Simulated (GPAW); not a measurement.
## How Li absorbs and reflects light

Aim: the dielectric function of Li, and the optical constants that follow from it.

Calculated with GPAW 26.7.0; DFT, PBE, plane-wave PAW (GPAW data sets), scalar-relativistic, RPA, optical limit.

## 1. Starting point

It takes space group Im-3m (No. 229, cubic). The conventional cell has a = 3.509 Å, b = 3.509 Å, c = 3.509 Å, α = 90.00°, β = 90.00°, γ = 90.00°. Nearest to Li lie 8 Li at 3.04 Å.

As a file:

```xyz
1
Lattice="-1.7547 1.7547 1.7547 1.7547 -1.7547 1.7547 1.7547 1.7547 -1.7547" Properties=species:S:1:pos:R:3 pbc="T T T"
Li    0.0000    0.0000    0.0000
```

## 2. Bands for the response

At the fixed density, many empty bands are solved on the mesh of the response, since the spectrum sums over them.

This step: DFT, PBE, plane-wave PAW (GPAW data sets), scalar-relativistic, bands at fixed density (GPAW 26.7.0).

nscf.py reads:

```python
from ase.dft.bandgap import bandgap
from gpaw import GPAW, FermiDirac

calc = GPAW('gs.gpw').fixed_density(kpts={'size': (16, 16, 16), 'gamma': True}, nbands=21, convergence={'bands': 15},
                                    occupations=FermiDirac(0.05), txt='nscf.txt')
print('gap (eV)', bandgap(calc, output=None)[0])
print('direct gap (eV)', bandgap(calc, direct=True, output=None)[0])
print('top band over the Fermi level (eV)', min(calc.get_eigenvalues(kpt=k)[14] for k in range(len(calc.get_ibz_k_points()))) - calc.get_fermi_level())
calc.write('full.gpw', mode='all')
```

The run is started by

```bash
> OMP_NUM_THREADS=1 python nscf.py
```

Numbers of over 12 decimals in the logs are rounded to 6 here.

What it wrote:

```text
Diagonalizing LCAO Hamiltonian
Converting LCAO to pw mode
convergence criteria:
- Maximum integral of absolute [eigenst]ate change: 4e-08 eV^2 / valence electron
maximum number of iterations: 150

SCF iterations
|iter     |      energy | eigst |  dens |
|iter:   1||             | +4.21 |       |
|iter:   2||             | +2.34 |       |
|iter:   3||             | -0.55 |       |
|iter:   4||             | -2.54 |       |
|iter:   5||             | -4.15 |       |
|iter:   6||             | -5.34 |       |
|iter:   7||             | -6.39 |       |
|iter:   8||             | -7.24 |       |
|iter:   9||             | -7.82c|       |
SCF steps: 9
  __  _  _
 | _ |_)|_||  |
 |__||  | ||/\| - 26.7.0

Versions:
  Python: 3.12.14
  ASE:    3.29.0
  Numpy:  2.5.5
  Scipy:  1.18.1
  Libxc:  7.0.0

Input parameters:
  mode=PW(ecut=450.000000),
  convergence={'bands': 15},
  gpts=array([15, 15, 15]),
  kpts=MonkhorstPack(size=(16, 16, 16), gamma=True),
  maxiter=150,
  nbands=21,
  occupations=Occupations(name='fermi-dirac', width=0.05, fixmagmom=False),
  parallel={},
  xc=XC(name='PBE')

--- standard output ---
gap (eV) 0.0
direct gap (eV) 0.0
top band over the Fermi level (eV) 29.045333
```

Run time: 14 s. Hardware: 1 thread of Intel Xeon Platinum 8488C (Sapphire Rapids), shared host; peak memory 0.15 GiB.

## 3. Dielectric function, RPA

Local fields let the induced charge screen the field inside the cell, which as a rule lowers ε, most along directions where the density is uneven.

This step: DFT, PBE, plane-wave PAW (GPAW data sets), scalar-relativistic, RPA, optical limit (GPAW 26.7.0).

df.py reads:

```python
from gpaw.response.df import DielectricFunction

df = DielectricFunction('full.gpw', frequencies={'type': 'nonlinear', 'domega0': 0.03, 'omega2': 8},
                        ecut=50,
                        eta=0.1,
                        nbands=15,
                        rate=0.05,
                        txt='df.txt')
for direction in ['x']:
    df.get_dielectric_function(xc='RPA', direction=direction, filename=f'df_{direction}.csv')
```

The run is started by

```bash
> OMP_NUM_THREADS=1 python df.py
```

What it wrote:

```text
Using integrator: PointIntegrator
NonLinearFrequencyDescriptor(from 0.000 to 52.646 eV, 472 points)
Nonperiodic BCs:  [False False False]
Using integrator: PointIntegrator
NonLinearFrequencyDescriptor(from 0.000 to 52.646 eV, 472 points)
Nonperiodic BCs:  [False False False]
Using integrator: PointIntegrator

Calculating chi0 body with:
    Ground state adapter containing:
    Number of spins: 1
    Number of kpoints: 4096
    Number of irreducible kpoints: 145
    Number of completely occupied states: 0
    Number of partially occupied states: 1

    Linear response parametrization:
    q_c: [0.0, 0.0, 0.0]
    Number of frequency points: 472
    Planewave cutoff: 50.0
    Number of bands: 15
    Number of planewaves: 19
    Broadening (eta): 0.1

Integrating chi0 body.

Symmetries of q_c:
    Direct symmetries (Uq -> q): 48
    Indirect symmetries (TUq -> q): 0
In total 48 allowed symmetries.

145 groups of equivalent kpoints. 96.4599609375% reduction.

Integral kind: spectral function

Calculating chi0 optical extensions with:
    Ground state adapter containing:
    Number of spins: 1
    Number of kpoints: 4096
    Number of irreducible kpoints: 145
    Number of completely occupied states: 0
    Number of partially occupied states: 1

    Linear response parametrization:
    Number of frequency points: 472
    Planewave cutoff: 50.0
    Number of bands: 15
    Number of planewaves: 19
    Broadening (eta): 0.1
Integrating chi0 head and wings.

Symmetries of q_c:
    Direct symmetries (Uq -> q): 48
    Indirect symmetries (TUq -> q): 0
In total 48 allowed symmetries.

145 groups of equivalent kpoints. 96.4599609375% reduction.

Integral kind: spectral function wings

Calculating drude chi0 with:
    Number of frequency points:472
    Plasma frequency decay rate: 0.05 eV

    Ground state adapter containing:
    Number of spins: 1
    Number of kpoints: 4096
    Number of irreducible kpoints: 145
    Number of completely occupied states: 0
    Number of partially occupied states: 1

Symmetries of q_c:
    Direct symmetries (Uq -> q): 48
    Indirect symmetries (TUq -> q): 0
In total 48 allowed symmetries.

145 groups of equivalent kpoints. 96.4599609375% reduction.

Integral kind: intraband
Plasma frequency:
[[6.98+0.j 0.  -0.j 0.  -0.j]
 [0.  -0.j 6.98+0.j 0.  +0.j]
 [0.  -0.j 0.  +0.j 6.98+0.j]]
```

It took 3 s on 1 thread; peak memory 0.14 GiB.

This step gave:

* centre of weight of the strongest loss peak in the window: 7.527 eV

Some rows of df_x.csv (energy; Re and Im without local fields; Re and Im with them):

```text
0.000000, 19474.365829, 0.000000, 19474.354431, 0.000000
0.555532, -152.585247, 27.942379, -152.596803, 27.942320
1.143969, -35.594514, 3.243386, -35.606622, 3.243253
1.768324, -14.103307, 0.886676, -14.116594, 0.886419
2.431988, -6.716918, 0.355253, -6.732704, 0.354701
3.138794, -3.259749, 0.232477, -3.281843, 0.230289
3.893091, -2.179421, 0.661635, -2.187928, 0.649744
4.699832, -1.319496, 1.481180, -1.286904, 1.447887
5.564682, -0.476164, 0.788931, -0.469044, 0.752106
6.494155, -0.085533, 0.320104, -0.094882, 0.299495
7.495775, -0.011258, 0.254398, -0.005955, 0.244310
8.578281, 0.248717, 0.195504, 0.253355, 0.183004
9.751884, 0.281244, 0.139198, 0.289943, 0.145440
11.028587, 0.457905, 0.073335, 0.460976, 0.074740
12.422601, 0.618057, 0.081725, 0.623480, 0.075169
13.950874, 0.632589, 0.086746, 0.643023, 0.097703
15.633783, 0.712777, 0.030594, 0.713236, 0.034536
17.496047, 0.770053, 0.015565, 0.769995, 0.019096
19.567954, 0.807626, 0.014526, 0.804756, 0.019913
```

Sum at mesh points, not converged in k. Im ε, E ∥ x against photon energy; read off at these points:

```csv
photon energy (eV),"Im ε, E ∥ x"
1,4.85
2,0.618
3,0.255
4,0.370
5,0.324
6,0.311
7,0.426
8,0.308
9,0.161
10,0.0946
11,0.0803
12,0.150
13,0.122
14,0.0958
15,0.0764
16,0.0522
17,0.0278
18,0.0190
19,0.0250
```

Values under 1 per cm are given as 1; sum at mesh points, not converged in k. The absorption coefficient, E ∥ x by photon energy:

```csv
photon energy (eV),"absorption coefficient, E ∥ x (1/cm)"
1,7.0e5
2,6.6e5
3,5.9e5
4,5.5e5
5,5.4e5
6,5.1e5
7,4.1e5
8,2.5e5
9,1.2e5
10,72641
11,66277
12,1.3e5
13,1.0e5
14,84524
15,69985
16,49807
17,27527
18,19393
19,26742
```

Sum at mesh points, not converged in k. The Im ε, E ∥ x by photon energy; read off at these points:

```csv
photon energy (eV),without local fields,with local fields
0.5,38.3,38.3
1.0,4.85,4.85
1.5,1.45,1.45
2.0,0.618,0.618
2.5,0.330,0.330
3.0,0.257,0.255
3.5,0.406,0.396
4.0,0.378,0.370
4.5,1.25,1.19
5.0,0.331,0.324
5.5,0.692,0.656
6.0,0.315,0.311
6.5,0.324,0.303
7.0,0.439,0.426
7.5,0.252,0.242
8.0,0.325,0.308
8.5,0.169,0.160
9.0,0.180,0.161
9.5,0.261,0.260
10.0,0.100,0.0946
10.5,0.208,0.196
11.0,0.0778,0.0803
11.5,0.162,0.147
12.0,0.138,0.150
12.5,0.113,0.102
13.0,0.114,0.122
13.5,0.0533,0.0561
14.0,0.0844,0.0958
14.5,0.0443,0.0508
15.0,0.0670,0.0764
15.5,0.0295,0.0350
16.0,0.0442,0.0522
16.5,0.0247,0.0288
17.0,0.0235,0.0278
17.5,0.0156,0.0191
18.0,0.0157,0.0190
18.5,0.0178,0.0204
19.0,0.0202,0.0250
19.5,0.0183,0.0239
```

The reflectivity at normal incidence, E ∥ x has structure finer than the step of the table below, so its rows give means over 0.5 eV, whole bins alone (the curve runs from 0.305 to 19.9 eV). Peaks (eV: height): 4.02: 82.8, 4.98: 75.6, 6.23: 65.6, 7.10: 39.9.

Sum at mesh points, not converged in k. Reflectivity at normal incidence, E ∥ x against photon energy; means over each step:

photon energy (eV), reflectivity at normal incidence, E ∥ x (%) and a bar:
```
      1.0       97.1 ##############################
      1.5       97.0 ##############################
      2.0       96.8 ##############################
      2.5       96.4 ##############################
      3.0       94.8 #############################
      3.5       78.0 ########################
      4.0       75.5 #######################
      4.5       42.3 #############
      5.0       66.0 ####################
      5.5       39.8 ############
      6.0       59.3 ##################
      6.5       40.2 ############
      7.0       31.2 ##########
      7.5       24.1 #######
      8.0       15.4 #####
      8.5       14.1 ####
      9.0        6.9 ##
      9.5        8.0 ##
     10.0        5.1 #
     10.5        3.7 #
     11.0        4.0 #
     11.5        2.0 #
     12.0        2.6 #
     12.5        1.6 
     13.0        1.8 
     13.5        1.4 
     14.0        1.3 
     14.5        1.1 
     15.0        0.9 
     15.5        0.8 
     16.0        0.7 
     16.5        0.6 
     17.0        0.5 
     17.5        0.4 
     18.0        0.4 
     18.5        0.3 
     19.0        0.3 
     19.5        0.3
```

The loss function −Im 1/ε at q → 0, E ∥ x has structure finer than the step of the table below, so its rows give means over 0.5 eV, whole bins alone (the curve runs from 0.305 to 19.9 eV). Peaks (eV: height): 4.42: 0.786, 5.47: 1.10, 6.44: 3.31, 7.27: 3.93, 7.55: 4.64, 8.27: 3.52, 9.55: 1.71.

Sum at mesh points, not converged in k. The loss function −Im 1/ε at q → 0, E ∥ x by energy loss; means over each step:

energy loss (eV), loss function −Im 1/ε at q → 0, E ∥ x and a bar:
```
      1.0       0.00 
      1.5       0.00 
      2.0       0.01 
      2.5       0.01 
      3.0       0.02 
      3.5       0.13 #
      4.0       0.17 #
      4.5       0.57 #####
      5.0       0.39 ###
      5.5       0.92 #######
      6.0       0.68 #####
      6.5       2.53 ####################
      7.0       2.49 ####################
      7.5       3.73 ##############################
      8.0       2.64 #####################
      8.5       2.61 #####################
      9.0       1.20 ##########
      9.5       1.54 ############
     10.0       0.65 #####
     10.5       0.74 ######
     11.0       0.50 ####
     11.5       0.38 ###
     12.0       0.45 ####
     12.5       0.26 ##
     13.0       0.33 ###
     13.5       0.19 #
     14.0       0.23 ##
     14.5       0.13 #
     15.0       0.14 #
     15.5       0.08 #
     16.0       0.09 #
     16.5       0.06 
     17.0       0.05 
     17.5       0.03 
     18.0       0.03 
     18.5       0.04 
     19.0       0.04 
     19.5       0.03
```

At chosen wavelengths:

| wavelength (nm) | n | k | R (%) | 1/α |
| --- | --- | --- | --- | --- |
| 1064 | 0.26 | 5.861 | 97.1 | 14 nm |
| 800 | 0.15 | 4.339 | 97.0 | 15 nm |
| 532 | 0.07 | 2.736 | 96.6 | 15 nm |
| 450 | 0.06 | 2.204 | 96.0 | 16 nm |
| 405 | 0.07 | 1.889 | 94.4 | 17 nm |
| 365 | 0.09 | 1.534 | 89.9 | 19 nm |
| 308 | 0.13 | 1.315 | 82.8 | 19 nm |

In reflection the computed colour is near white: x = 0.313, y = 0.330, luminous reflectivity 97 %.

## 4. Summary of results

```yaml
centre_of_weight_of_the_strongest_loss_peak_in_the_window_first_axis: 7.53 eV
```

In words: At this level (PBE, RPA) Li is a metal. The mesh is too coarse to trust the carriers' weight, the reflectivity or the colour to better than tens of per cent. In reflection the computed colour is near white: x = 0.313, y = 0.330, luminous reflectivity 97 %. The carriers' damping of 0.05 eV is typed, not computed; it shapes the response at the lowest energies. GPAW's carrier term has the form −ωp²/(ω + i·rate)², which damps like twice the rate and fails at low energy, so the curves leave the lowest energies out. The sum runs over mesh points 0.16 Å⁻¹ apart with no interpolation, so peaks are partly noise of the mesh, and the Drude plasma energy, a sum over the Fermi surface, isn't converged.

[Machine, clock and banner lines and Python warnings are left out of the logs.]

[Logs are printed without paths, hosts, clocks, repeated set-up lines and the standing remarks that a program may print on its own settings, such as how far it seeks lower states.]

[Hosts, paths, dates, database ids (printed as entryN), source tags and the programs' standing remarks are cut or masked in the printed files.]
